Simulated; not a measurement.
# Computing U for Nb in NbSeS monolayer, part 3 of 3

Aim: see how the computed U of Nb in NbSeS monolayer follows the conditions that the steps change.

functionals named at each step; plane waves, U on orthogonalised atomic orbitals unless named otherwise, collinear spin, no spin–orbit coupling.

So far, computed U (eV): step 3 (PBE, q-mesh 3×3×1, PBE+U(LR)) 2.92; step 12 (PBE, q-mesh 3×3×1, 0.25 electrons a magnetic atom, PBE+U(LR)) 2.99; step 13 (PBE, q-mesh 3×3×1, strain in the plane to area × 0.92, PBE+U(LR)) 2.97; step 14 (PBEsol, q-mesh 3×3×1, PBEsol+U(LR)) 2.93; step 15 (LDA, q-mesh 3×3×1, LDA+U(LR)) 3.01.

### Step 16. PBE, q-mesh 3×3×1, no spin

Level of this step: PBE with U on Nb d by linear response, ortho-atomic projectors.

The response belongs to the state on which it is measured, so another spin state can give another U.

input.yaml reads:

```yaml
crystal:
  lattice:
    - [3.436156854, 2.89e-07, 0.0]
    - [-1.718078677, 2.975798982, 0.0]
    - [0.0, 0.0, 18.228785]
  atoms:
    - { symbol: Nb, position: [0.0, 0.0, 0.505791] }
    - { symbol: Se, position: [0.333333333, 0.666666667, 0.411437] }
    - { symbol: S, position: [0.333333333, 0.666666667, 0.588563] }
kpoints:
  mp_grid: { grid: [6, 6, 1] }
hamiltonian:
  xc: pbe
  hubbard:
    sites: [{ species: Nb, l: d, u_eff: linear-response }]
    projectors: ortho-atomic
    lr: { qmesh: [3, 3, 1] }
scf:
  occupations: { method: fermi_dirac, width: 0.05 }
output:
  eigenvalues: true
magnetization:
  spin_polarized: false
```

Run with:

```sh
> dft run input.yaml --threads 4 --pin off --max-ram 8192MiB --backend cpu --events-out ev --progress --plain --runs-dir out
```

Numbers of over 12 decimals in the logs are rounded to 6 here.

The program printed:

```text
[...]
LR-U cycle 1: input U_eff = [0.000] eV
Crystal: 3 atoms, lattice volume = 186.395 Å³
Basis set: ecut = 420 eV, 3589 PW (Γ)
Bands: 22, of which v1, the nominal top of the filled ones, is band 18 counted from 1 (17 counted from 0)
Symmetry: 6 space group operations
[...]
k-points: 7 of 36 (time reversal used)
[...]
--- Band table (eV; the first three rows and the last of 7) ---
  k-point 0: bands = [... 14 lower, -1.8741, -1.4407, -1.4407, 0.4756, 2.3854, 2.3854, 2.6394, 2.6394]
  k-point 1: bands = [... 14 lower, -2.6562, -1.7438, -1.3891, 0.0821, 2.0171, 2.3467, 2.4135, 2.9483]
  k-point 2: bands = [... 14 lower, -2.9432, -1.7470, -1.5966, -0.6440, 2.1020, 2.2480, 3.0355, 3.7022]
  k-point 6: bands = [... 14 lower, -3.6738, -2.9584, -2.0951, 0.0700, 1.5332, 3.0664, 3.2754, 4.1614]
Occupation matrices written to <dir>
[key lines of the parts left out:]
SCF converged after 14 iterations
Free energy (F): -10922.719869 eV
Fermi energy:    -0.386882 eV
```

The job ended after 9.7 s (4 threads of Arm Neoverse V1, shared host; peak memory 0.56 GiB; 36 s of CPU time).

Bare and screened response, and U:

```csv
site,electrons,χ₀ (1/eV),χ (1/eV),U (eV)
Nb1,4.087,-1.466,-0.2719,2.98
```

For Nb1 the on-site elements alone give 1/χ₀ − 1/χ = 3.00 eV, the inverses of the full matrices 2.94 eV, and the program reports 2.98 eV, after an interpolation towards a dense mesh that it makes on unshifted meshes and on single cells of several shells. The state, moments and gap printed next belong to the closing SCF at this U.

Read from the output:

```
magnetization : 0 μB
final state   : non-magnetic
```

U on Nb is 2.98 eV here against 2.92 eV (+2 %) in the run that differs in the spin state alone (PBE, q-mesh 3×3×1), at 0.41 times its CPU time.

Spin is switched off in this run, so a non-magnetic state is imposed, not found.

### Step 17. PBE, q-mesh 3×3×1, from U = 6 eV

The response is now measured on a state that already has a U. Where the value that comes out equals the one put in, U is self-consistent.

input.yaml reads:

```yaml
crystal:
  lattice:
    - [3.436156854, 2.89e-07, 0.0]
    - [-1.718078677, 2.975798982, 0.0]
    - [0.0, 0.0, 18.228785]
  atoms:
    - { symbol: Nb, position: [0.0, 0.0, 0.505791], spin: 0.5 }
    - { symbol: Se, position: [0.333333333, 0.666666667, 0.411437] }
    - { symbol: S, position: [0.333333333, 0.666666667, 0.588563] }
magnetization:
  spin_polarized: true
kpoints:
  mp_grid: { grid: [6, 6, 1] }
hamiltonian:
  xc: pbe
  hubbard:
    sites: [{ species: Nb, l: d, u_eff: linear-response, starting_u: 6.0 }]
    projectors: ortho-atomic
    lr: { qmesh: [3, 3, 1] }
scf:
  occupations: { method: fermi_dirac, width: 0.05 }
output:
  eigenvalues: true
```

The program printed:

```text
[...]
LR-U cycle 1: input U_eff = [6.000] eV
Crystal: 3 atoms, lattice volume = 186.395 Å³
Basis set: ecut = 420 eV, 3589 PW (Γ)
Bands: 22, of which v1, the nominal top of the filled ones, is band 18 counted from 1 (17 counted from 0)
Symmetry: 6 space group operations
[...]
k-points: 7 of 36 (time reversal used)
[...]
k-point 0 ↑: bands = [... 14 lower, -1.9093, -1.6507, -1.6507, -0.3207, 2.2399, 2.2399, 2.3345, 2.3345]
  k-point 1 ↑: bands = [... 14 lower, -2.8002, -2.0130, -1.4465, -0.7138, 1.6561, 1.9625, 2.1495, 2.8082]
  k-point 2 ↑: bands = [... 14 lower, -3.0712, -1.8392, -1.8236, -1.4529, 1.4931, 1.5731, 2.8171, 3.5613]
  k-point 6 ↓: bands = [... 14 lower, -3.5346, -2.9556, -2.0362, 0.8198, 2.6296, 3.2088, 3.8346, 4.3584]
Occupation matrices written to <dir>
[key lines of the parts left out:]
SCF converged after 19 iterations
Magnetization: 0.9992 μB (17.9996 up, 17.0004 down)
Free energy (F): -10923.033738 eV
Fermi energy:    -0.110907 eV
```

It took 20 s on 4 threads; peak memory 0.7 GiB.

Bare and screened response, and U:

```csv
site,electrons,χ₀ (1/eV),χ (1/eV),U (eV)
Nb1,3.921,-0.7435,-0.2363,2.88
```

For Nb1 the on-site elements alone give 1/χ₀ − 1/χ = 2.89 eV, the inverses of the full matrices 2.88 eV, and the program reports 2.88 eV. The state, moments and gap printed next belong to the closing SCF at this U.

Numbers from this step:

* magnetization: 0.999 μB
* final state: ferromagnetic
* largest moment: 0.664 μB

U on Nb is 2.88 eV here against 2.87 eV (+0.3 %) in the run that differs in the starting U alone (PBE, q-mesh 3×3×1, from U = 3 eV), at 1.0 times its CPU time.

### Step 18. All values together

```csv
run,k-mesh,state of the response,U(Nb) (eV),largest moment at that U (μB),CPU time
"PBE, q-mesh 3×3×1",6×6×1,chosen order,2.92,0.67,86 s
"PBE, q-mesh 3×3×1, from U = 1.5 eV",6×6×1,chosen order,2.86,0.66,79 s
"PBE, q-mesh 2×2×1, strain in the plane to area × 1.08",6×6×1,chosen order,2.85,0.74,64 s
"PBE, q-mesh 3×3×1, from U = 4.5 eV",6×6×1,chosen order,2.88,0.66,76 s
"PBE, q-mesh 2×2×1, strain in the plane to area × 1.04",6×6×1,chosen order,2.84,0.70,64 s
"PBE, q-mesh 3×3×1, from U = 3 eV",6×6×1,chosen order,2.87,0.66,76 s
"PBE, q-mesh 3×3×1, 0.25 holes a magnetic atom",6×6×1,chosen order,2.90,0.54,93 s
"PBE, q-mesh 3×3×1, strain in the plane to area × 0.96",6×6×1,chosen order,2.93,0.63,82 s
"PBE, q-mesh 3×3×1, 0.25 electrons a magnetic atom",6×6×1,moments lost,2.99,0.50,92 s
"PBE, q-mesh 3×3×1, strain in the plane to area × 0.92",6×6×1,chosen order,2.97,0.59,92 s
"PBEsol, q-mesh 3×3×1",6×6×1,chosen order,2.93,0.65,87 s
"LDA, q-mesh 3×3×1",6×6×1,moments lost,3.01,0.62,94 s
"PBE, q-mesh 3×3×1, no spin",6×6×1,spin switched off,2.98,-,36 s
"PBE, q-mesh 3×3×1, from U = 6 eV",6×6×1,chosen order,2.88,0.66,77 s
```

### Step 19. What came out

```yaml
range_of_u_nb_over_these_recipes: 2.84 to 3.01 eV
```

In words: Linear response puts U for Nb in NbSeS monolayer at 2.9 eV (PBE, q-mesh 3×3×1), and the recipes tried spread from 2.8 to 3.0 eV. U out against U in: 2.86 at 1.5, 2.87 at 3, 2.88 at 4.5 and 2.88 at 6 eV; the two meet near 2.9 eV. Runs that lost their moments belong to another state, which is part of the spread. The magnetic states on which the responses were measured: chosen order, moments lost and spin switched off; 2 starts finished among the 2 run to choose the order. Where spin is off, a magnetic state at the computed U was not tried and could lie lower.

[Logs and program files are shortened in this print: banners, set-up blocks, solver, clock and traceback lines can be left out without a mark of their own.]

[Logs are printed without paths, hosts, clocks, repeated set-up lines and the standing remarks that a program may print on its own settings, such as how far it seeks lower states.]

[Hosts, paths, dates, database ids (printed as entryN), source tags and the programs' standing remarks are cut or masked in the printed files.]

[Where a cell is said to come from a database of computed structures, the database is the Materials Project.]
